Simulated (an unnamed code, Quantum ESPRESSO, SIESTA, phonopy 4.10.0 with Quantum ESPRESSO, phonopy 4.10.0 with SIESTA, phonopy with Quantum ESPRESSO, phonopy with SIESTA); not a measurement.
## ZrC (Fm-3m): converging finite-displacement phonons

Which setting is enough for the force constants of ZrC (Fm-3m)?

Program: Quantum ESPRESSO 7.5. Level of theory: DFT PBEsol, plane waves, GBRV ultrasoft pseudopotentials (first level). Results are calculated unless marked as measured.

This is a report of a sequence of runs, with most program output left out.

The database entry behind the starting cell differs from later determinations by our own check (an axis about 0.7 % long against later determinations), so it need not match the best structure at ambient conditions.

### Step 1. The starting structure

Symmetry: Fm-3m, No. 225, cubic system. Conventional cell: a = 4.730 Å, b = 4.730 Å, c = 4.730 Å, α = 90.00°, β = 90.00°, γ = 90.00°. Zr has 6 C at 2.37 Å nearest. C has 6 Zr at 2.37 Å nearest. Farther neighbours are not listed.

Structure file:

```cif
data_structure
_symmetry_space_group_name_H-M 'Fm-3m'
_symmetry_Int_Tables_number 225
_cell_length_a 4.7300
_cell_length_b 4.7300
_cell_length_c 4.7300
_cell_angle_alpha 90.000
_cell_angle_beta 90.000
_cell_angle_gamma 90.000
_cell_volume 105.82
loop_
_atom_site_label
_atom_site_type_symbol
_atom_site_symmetry_multiplicity
_atom_site_Wyckoff_symbol
_atom_site_fract_x
_atom_site_fract_y
_atom_site_fract_z
_atom_site_occupancy
Zr1 Zr 4 b 0.00000 0.50000 0.00000 1
C1 C 4 a 0.00000 0.00000 0.00000 1
```

### Step 2. A probe with smearing

A cheap run with smearing and empty bands tells whether the crystal has a gap, which sets the smearing width and the k meshes later on.

This step: DFT PBEsol, scalar-relativistic, plane waves, PAW; PAW set soft_1 (unnamed code).

The input, input.yaml:

```yaml
crystal:
  lattice:
    - [-2.365, 0.0, 2.365]
    - [0.0, 2.365, 2.365]
    - [-2.365, 2.365, 0.0]
  atoms:
    - { symbol: Zr, position: [0.5, 0.5, 0.5] }
    - { symbol: C, position: [0.0, 0.0, 0.0] }
kpoints:
  mp_grid: { grid: [6, 6, 6] }
hamiltonian:
  xc: pbesol
  pseudopotentials: { kind: paw, paw: { folder: soft_1 }, xc_functional: pbe }
scf:
  occupations: { method: gaussian, width: 0.1 }
output:
  forces: true
  stress: true
  eigenvalues: true
```

The run is started by

```
> dft run input.yaml --threads 4 --pin off --max-ram 9216MiB --backend cpu --events-out ev --progress --plain --runs-dir out
```

Run time: 1.4 s. Hardware: 4 threads of Arm Neoverse V1, shared host; peak memory 0.26 GiB; 1.4 s of CPU time.

Worked out from the results:

```yaml
pressure: -8.338 GPa
volume_per_atom: 13.23 Å³
gap_on_the_k_mesh: 0 eV
```

No gap opens on this mesh, so smearing is kept; the start stands at -8.3 GPa.

### Step 3. The level's own cell, Quantum ESPRESSO PBEsol

A level has its own equilibrium cell, which is sought here; levels that aren't relaxed below take the first one's cell. Plane waves with GBRV ultrasoft potentials: the basis doesn't move with the atoms and converges with the cutoff.

This step: DFT PBEsol, plane waves, GBRV ultrasoft pseudopotentials (Quantum ESPRESSO 7.5).

The input, relax.py:

```python
import os
import numpy as np
from ase.io import read, write
from ase.calculators.espresso import Espresso, EspressoProfile
from ase.constraints import FixSymmetry
from ase.optimize import BFGS
from ase.filters import FrechetCellFilter

def calculator(label):
    return Espresso(profile=EspressoProfile(command='mpirun -n 4 pw.x -nk 4', pseudo_dir=os.path.abspath('pseudo')), directory=label,
                    pseudopotentials={'Zr': 'Zr.upf', 'C': 'C.upf'}, kpts=(16, 16, 16),
                    input_data=dict(ecutwfc=61.0, ecutrho=366.0, occupations='smearing', smearing='fd', degauss=0.00735, conv_thr=1e-10,
                                    mixing_beta=0.7, electron_maxstep=200, tprnfor=True, tstress=True))

atoms = read('POSCAR')
atoms.set_constraint(FixSymmetry(atoms, symprec=1e-3))
atoms.calc = calculator('relax')
opt = BFGS(FrechetCellFilter(atoms), trajectory='relax.traj')
if not opt.run(fmax=0.002, steps=80):
    raise RuntimeError('relaxation not converged')
print('cell', atoms.cell.cellpar().round(4), 'volume per atom', round(atoms.get_volume() / len(atoms), 4))
```

The input, POSCAR:

```
Zr C 
 1.0000000000000000
    -2.3650000000000002    0.0000000000000000    2.3650000000000002
     0.0000000000000000    2.3650000000000002    2.3650000000000002
    -2.3650000000000002    2.3650000000000002    0.0000000000000000
 Zr  C  
   1   1
Direct
  0.5000000000000000  0.5000000000000000  0.5000000000000000
 -0.0000000000000000  0.0000000000000000 -0.0000000000000000
```

The run is started by

```
> python relax.py
```

The steps of the relaxation:

```csv
step,energy less that of the first step (eV),volume (Å³)
1,0.0000,26.46
2,-0.0173,26.06
3,-0.0279,25.41
4,-0.0279,25.44
```

```csv
"conventional cell, symmetrised",before,after,change
a (Å),4.730,4.668,-1.3 %
b (Å),4.730,4.668,-1.3 %
c (Å),4.730,4.668,-1.3 %
volume (Å³/atom),13.23,12.72,-3.9 %
```

Final coordinates:

```cif
data_structure
_symmetry_space_group_name_H-M 'P 1'
_symmetry_Int_Tables_number 1
_cell_length_a 3.3010
_cell_length_b 3.3010
_cell_length_c 3.3010
_cell_angle_alpha 60.000
_cell_angle_beta 60.000
_cell_angle_gamma 60.000
_cell_volume 25.44
loop_
_atom_site_label
_atom_site_type_symbol
_atom_site_fract_x
_atom_site_fract_y
_atom_site_fract_z
_atom_site_occupancy
Zr1 Zr 0.50000 0.50000 0.50000 1
C2 C 0.00000 0.00000 0.00000 1
```

Worked out from the results:

```
volume per atom : 12.72 Å³
```

The cutoff is raised for this step, since the stress converges more slowly than the forces and a low one would shrink the cell.

### Step 4. Displaced cells, Quantum ESPRESSO PBEsol (own cell)

At the zone centre all cells move alike, so single atoms of the unit cell are moved, by 0.02 Å along the few directions that symmetry leaves unlike. A plane-wave run of another program serves as the yardstick of the series.

The input, forces.py:

```python
import os
import numpy as np
from ase.io import read, write
from ase.calculators.espresso import Espresso, EspressoProfile
from glob import glob

def calculator(label):
    return Espresso(profile=EspressoProfile(command='mpirun -n 4 pw.x -nk 4', pseudo_dir=os.path.abspath('pseudo')), directory=label,
                    pseudopotentials={'Zr': 'Zr.upf', 'C': 'C.upf'}, kpts=(16, 16, 16),
                    input_data=dict(ecutwfc=45.0, ecutrho=270.0, occupations='smearing', smearing='fd', degauss=0.00735, conv_thr=1e-10,
                                    mixing_beta=0.7, electron_maxstep=200, tprnfor=True, tstress=False))

forces = []
for name in sorted(glob('POSCAR-*')):
    atoms = read(name, format='vasp')
    atoms.calc = calculator(name.replace('POSCAR', 'disp'))
    forces.append(atoms.get_forces())
    print(name, 'energy', round(atoms.get_potential_energy(), 6), 'eV  largest force', round(float(abs(forces[-1]).max()), 5), 'eV/A', flush=True)
np.save('forces.npy', np.array(forces))
```

The input, POSCAR:

```
Zr C 
 1.0000000000000000
    -2.3341907000000006    0.0000000000000000    2.3341907000000011
     0.0000000000000000    2.3341907000000011    2.3341907000000011
    -2.3341907000000006    2.3341907000000011    0.0000000000000000
 Zr  C  
   1   1
Direct
  0.4999999999999999  0.5000000000000001  0.4999999999999999
  0.0000000000000000  0.0000000000000000 -0.0000000000000000
```

The input, displace.py:

```python
import phonopy
from phonopy.interface.calculator import read_crystal_structure, write_supercells_with_displacements

cell, info = read_crystal_structure('POSCAR', interface_mode='vasp')
ph = phonopy.Phonopy(cell, supercell_matrix=[1, 1, 1], primitive_matrix='P')
ph.generate_displacements(distance=0.02)
write_supercells_with_displacements('vasp', ph.supercell, ph.supercells_with_displacements)
ph.save('phonopy_disp.yaml')
print(len(ph.supercells_with_displacements), 'displaced supercells of', len(ph.supercell), 'atoms')
```

The run is started by

```
> python displace.py
> python forces.py
```

The largest force component is 0.11 eV/Å. The forces are taken at 45 Ry, well under the cutoff of the relaxation, so they carry a larger basis error.

### Step 5. Force constants by phonopy, Quantum ESPRESSO PBEsol (own cell)

Forces over shifts give the constants, symmetry fills in the rest, and the drift of the forces is removed so that the acoustic modes vanish at Γ.

The input, phonons.py:

```python
import numpy as np
import phonopy

ph = phonopy.load('phonopy_disp.yaml', produce_fc=False, is_nac=False)
f = np.load('forces.npy')
ph.forces = f - f.mean(axis=1, keepdims=True)
ph.produce_force_constants()
ph.symmetrize_force_constants()
ph.run_qpoints([[0, 0, 0]])
print('THz', np.round(ph.qpoints.frequencies[0], 3))
ph.set_irreps([0, 0, 0], degeneracy_tolerance=0.05)
ph.show_irreps()
```

The run is started by

```
> python phonons.py
```

Numbers from this step:

```yaml
highest_optical_zone_centre_mode_no_lo_to_term: 442.3 cm⁻¹
lowest_optical_zone_centre_mode: 442.3 cm⁻¹
```

No LO-TO term; unit eigenvectors of the mass-weighted matrix. The modes at Γ (shares of kinetic energy by element, %):

```csv
mode,frequency (cm⁻¹),symmetry,Zr %,C %
1,0.0,T1u,88,12
2,0.0,T1u,88,12
3,0.0,T1u,88,12
4,442.3,T1u,12,88
5,442.3,T1u,12,88
6,442.3,T1u,12,88
```

Displacements in mode 5 (442.3 cm⁻¹), the largest set to 1:
```
Zr1  0.00  0.00 -0.13
C2   0.00  0.00  1.00
```

The lowest optical mode at Γ lies at 442 cm⁻¹.

### Step 6. Displaced cells, basis TZP

Each added shell lets the density follow the moving atom better, at a higher cost. Strictly confined atomic orbitals (TZP) keep the basis small; forces then carry an error of the basis and a ripple from the real-space grid.

This step: DFT PBEsol, numerical atomic orbitals (TZP), PseudoDojo norm-conserving pseudopotentials converted to PSML (SIESTA 5.4.2).

The input, forces.py:

```python
import os
import numpy as np
from ase.io import read, write
from ase.units import Rydberg
from ase.calculators.siesta import Siesta
from ase.calculators.siesta.parameters import Species
from glob import glob

def calculator(label):
    return Siesta(label='siesta', directory=label, command='mpirun -n 4 siesta < PREFIX.fdf > PREFIX.out', xc='PBEsol', basis_set='TZP',
                  energy_shift=0.002 * Rydberg, mesh_cutoff=800 * Rydberg, spin='non-polarized', pseudo_path=os.path.abspath('pseudo'), symlink_pseudos=True,
                  species=[Species(symbol=e, basis_set='TZP', pseudopotential=e + '.psml') for e in ['Zr', 'C']],
                  fdf_arguments={'kgrid.MonkhorstPack': ['16 0 0 0.0', '0 16 0 0.0', '0 0 16 0.0'], 'SCF.DM.Tolerance': 1e-6, 'MaxSCFIterations': 200, 'SCF.MustConverge': True,
                                 'ElectronicTemperature': '0.1 eV', 'SCF.Mixer.Weight': 0.2, 'SCF.Mixer.History': 8, 'Diag.ParallelOverK': True,
                                 'Grid.CellSampling': ['0.5 0.5 0.0', '0.5 0.0 0.5', '0.0 0.5 0.5']})

forces = []
for name in sorted(glob('POSCAR-*')):
    atoms = read(name, format='vasp')
    atoms.calc = calculator(name.replace('POSCAR', 'disp'))
    forces.append(atoms.get_forces())
    print(name, 'energy', round(atoms.get_potential_energy(), 6), 'eV  largest force', round(float(abs(forces[-1]).max()), 5), 'eV/A', flush=True)
np.save('forces.npy', np.array(forces))
```

POSCAR is that of step 4.

displace.py is that of step 4.

The run is started by

```
> python displace.py
> python forces.py
```

The largest force component is 0.11 eV/Å.

### Step 7. Force constants by phonopy, basis TZP

phonons.py is that of step 5.

The run is started by

```
> python phonons.py
```

The highest optical mode goes from 442 cm⁻¹ in the first run to 456 cm⁻¹ in the same cell.

### Step 8. Side by side: Quantum ESPRESSO PBEsol GBRV ultrasoft 45 (own cell) and SIESTA PBEsol TZP

Both runs label their modes, so like is set beside like.

Worked out from the results:

| Quantity | Value |
| --- | --- |
| root-mean-square difference | 13.6 cm⁻¹ |
| largest difference | 13.6 cm⁻¹ |

Optical modes, paired by symmetry label. Frequencies side by side, by row:

```csv
q (reciprocal lattice),mode,Quantum ESPRESSO PBEsol GBRV ultrasoft 45 (own cell) (cm⁻¹),SIESTA PBEsol TZP (cm⁻¹)
0 0 0,4,442.3,455.9
0 0 0,5,442.3,455.9
0 0 0,6,442.3,455.9
```

The largest difference on the solved modes is 13.6 cm⁻¹, 3.1 % of the first level's highest frequency, on a mode that goes from 442 to 456 cm⁻¹.

### Step 9. Forces on displaced atoms, basis SZ

Strictly confined atomic orbitals (SZ) keep the basis small; forces then carry an error of the basis and a ripple from the real-space grid.

This step: DFT PBEsol, numerical atomic orbitals (SZ), PseudoDojo norm-conserving pseudopotentials converted to PSML (SIESTA 5.4.2).

forces.py, as its differences from that of step 6:

```diff
@@ -9,5 +9,5 @@
 def calculator(label):
-    return Siesta(label='siesta', directory=label, command='mpirun -n 4 siesta < PREFIX.fdf > PREFIX.out', xc='PBEsol', basis_set='TZP',
+    return Siesta(label='siesta', directory=label, command='mpirun -n 4 siesta < PREFIX.fdf > PREFIX.out', xc='PBEsol', basis_set='SZ',
                   energy_shift=0.002 * Rydberg, mesh_cutoff=800 * Rydberg, spin='non-polarized', pseudo_path=os.path.abspath('pseudo'), symlink_pseudos=True,
-                  species=[Species(symbol=e, basis_set='TZP', pseudopotential=e + '.psml') for e in ['Zr', 'C']],
+                  species=[Species(symbol=e, basis_set='SZ', pseudopotential=e + '.psml') for e in ['Zr', 'C']],
                   fdf_arguments={'kgrid.MonkhorstPack': ['16 0 0 0.0', '0 16 0 0.0', '0 0 16 0.0'], 'SCF.DM.Tolerance': 1e-6, 'MaxSCFIterations': 200, 'SCF.MustConverge': True,
```

POSCAR is that of step 6.

displace.py is that of step 6.

The run is started by

```
> python displace.py
> python forces.py
```

The largest force component is 0.13 eV/Å.

### Step 10. From forces to phonons, basis SZ

phonons.py is that of step 7.

The run is started by

```
> python phonons.py
```

The highest optical mode goes from 442 cm⁻¹ in the first run to 488 cm⁻¹ in the same cell.

### Step 11. The two compared: Quantum ESPRESSO PBEsol GBRV ultrasoft 45 (own cell) and SIESTA PBEsol SZ

Worked out from the results:

```yaml
root_mean_square_difference: 46.03 cm⁻¹
largest_difference: 46.03 cm⁻¹
```

Optical modes, paired by symmetry label. Frequencies side by side, by row:

```csv
q (reciprocal lattice),mode,Quantum ESPRESSO PBEsol GBRV ultrasoft 45 (own cell) (cm⁻¹),SIESTA PBEsol SZ (cm⁻¹)
0 0 0,4,442.3,488.3
0 0 0,5,442.3,488.3
0 0 0,6,442.3,488.3
```

The largest difference on the solved modes is 46.0 cm⁻¹, 10 % of the first level's highest frequency, on a mode that goes from 442 to 488 cm⁻¹.

### Step 12. Forces on displaced atoms, basis SZP

Strictly confined atomic orbitals (SZP) keep the basis small; forces then carry an error of the basis and a ripple from the real-space grid.

This step: DFT PBEsol, numerical atomic orbitals (SZP), PseudoDojo norm-conserving pseudopotentials converted to PSML (SIESTA 5.4.2).

forces.py, as its differences from that of step 9:

```diff
@@ -9,5 +9,5 @@
 def calculator(label):
-    return Siesta(label='siesta', directory=label, command='mpirun -n 4 siesta < PREFIX.fdf > PREFIX.out', xc='PBEsol', basis_set='SZ',
+    return Siesta(label='siesta', directory=label, command='mpirun -n 4 siesta < PREFIX.fdf > PREFIX.out', xc='PBEsol', basis_set='SZP',
                   energy_shift=0.002 * Rydberg, mesh_cutoff=800 * Rydberg, spin='non-polarized', pseudo_path=os.path.abspath('pseudo'), symlink_pseudos=True,
-                  species=[Species(symbol=e, basis_set='SZ', pseudopotential=e + '.psml') for e in ['Zr', 'C']],
+                  species=[Species(symbol=e, basis_set='SZP', pseudopotential=e + '.psml') for e in ['Zr', 'C']],
                   fdf_arguments={'kgrid.MonkhorstPack': ['16 0 0 0.0', '0 16 0 0.0', '0 0 16 0.0'], 'SCF.DM.Tolerance': 1e-6, 'MaxSCFIterations': 200, 'SCF.MustConverge': True,
```

POSCAR is that of step 9.

displace.py is that of step 9.

The run is started by

```
> python displace.py
> python forces.py
```

The largest force component is 0.12 eV/Å.

### Step 13. Force constants by phonopy, basis SZP

phonons.py is that of step 10.

The run is started by

```
> python phonons.py
```

The highest optical mode goes from 442 cm⁻¹ in the first run to 476 cm⁻¹ in the same cell.

### Step 14. The two compared: Quantum ESPRESSO PBEsol GBRV ultrasoft 45 (own cell) and SIESTA PBEsol SZP

Worked out from the results:

- root-mean-square difference: 33.2 cm⁻¹
- largest difference: 33.2 cm⁻¹

Optical modes, paired by symmetry label. Frequencies side by side, by row:

```csv
q (reciprocal lattice),mode,Quantum ESPRESSO PBEsol GBRV ultrasoft 45 (own cell) (cm⁻¹),SIESTA PBEsol SZP (cm⁻¹)
0 0 0,4,442.3,475.5
0 0 0,5,442.3,475.5
0 0 0,6,442.3,475.5
```

The largest difference on the solved modes is 33.2 cm⁻¹, 7.5 % of the first level's highest frequency, on a mode that goes from 442 to 476 cm⁻¹.

### Step 15. Forces on displaced atoms, basis DZ

Strictly confined atomic orbitals (DZ) keep the basis small; forces then carry an error of the basis and a ripple from the real-space grid.

This step: DFT PBEsol, numerical atomic orbitals (DZ), PseudoDojo norm-conserving pseudopotentials converted to PSML (SIESTA 5.4.2).

forces.py, as its differences from that of step 12:

```diff
@@ -9,5 +9,5 @@
 def calculator(label):
-    return Siesta(label='siesta', directory=label, command='mpirun -n 4 siesta < PREFIX.fdf > PREFIX.out', xc='PBEsol', basis_set='SZP',
+    return Siesta(label='siesta', directory=label, command='mpirun -n 4 siesta < PREFIX.fdf > PREFIX.out', xc='PBEsol', basis_set='DZ',
                   energy_shift=0.002 * Rydberg, mesh_cutoff=800 * Rydberg, spin='non-polarized', pseudo_path=os.path.abspath('pseudo'), symlink_pseudos=True,
-                  species=[Species(symbol=e, basis_set='SZP', pseudopotential=e + '.psml') for e in ['Zr', 'C']],
+                  species=[Species(symbol=e, basis_set='DZ', pseudopotential=e + '.psml') for e in ['Zr', 'C']],
                   fdf_arguments={'kgrid.MonkhorstPack': ['16 0 0 0.0', '0 16 0 0.0', '0 0 16 0.0'], 'SCF.DM.Tolerance': 1e-6, 'MaxSCFIterations': 200, 'SCF.MustConverge': True,
```

POSCAR is that of step 12.

displace.py is that of step 12.

The run is started by

```
> python displace.py
> python forces.py
```

Hardware: 4 MPI ranks.

The largest force component is 0.12 eV/Å.

### Step 16. Force constants by phonopy, basis DZ

phonons.py is that of step 13.

The run is started by

```
> python phonons.py
```

The highest optical mode goes from 442 cm⁻¹ in the first run to 472 cm⁻¹ in the same cell.

### Step 17. The two compared: Quantum ESPRESSO PBEsol GBRV ultrasoft 45 (own cell) and SIESTA PBEsol DZ

Numbers from this step:

```yaml
root_mean_square_difference: 29.87 cm⁻¹
largest_difference: 29.87 cm⁻¹
```

(Continued in part 2 of 2.)

[Host names and launcher messages were left out of these logs when they were recorded.]

[Logs are printed without paths, hosts, clocks, repeated set-up lines and the standing remarks that a program may print on its own settings, such as how far it seeks lower states.]

[Hosts, paths, dates, database ids (printed as entryN), source tags and the programs' standing remarks are cut or masked in the printed files.]
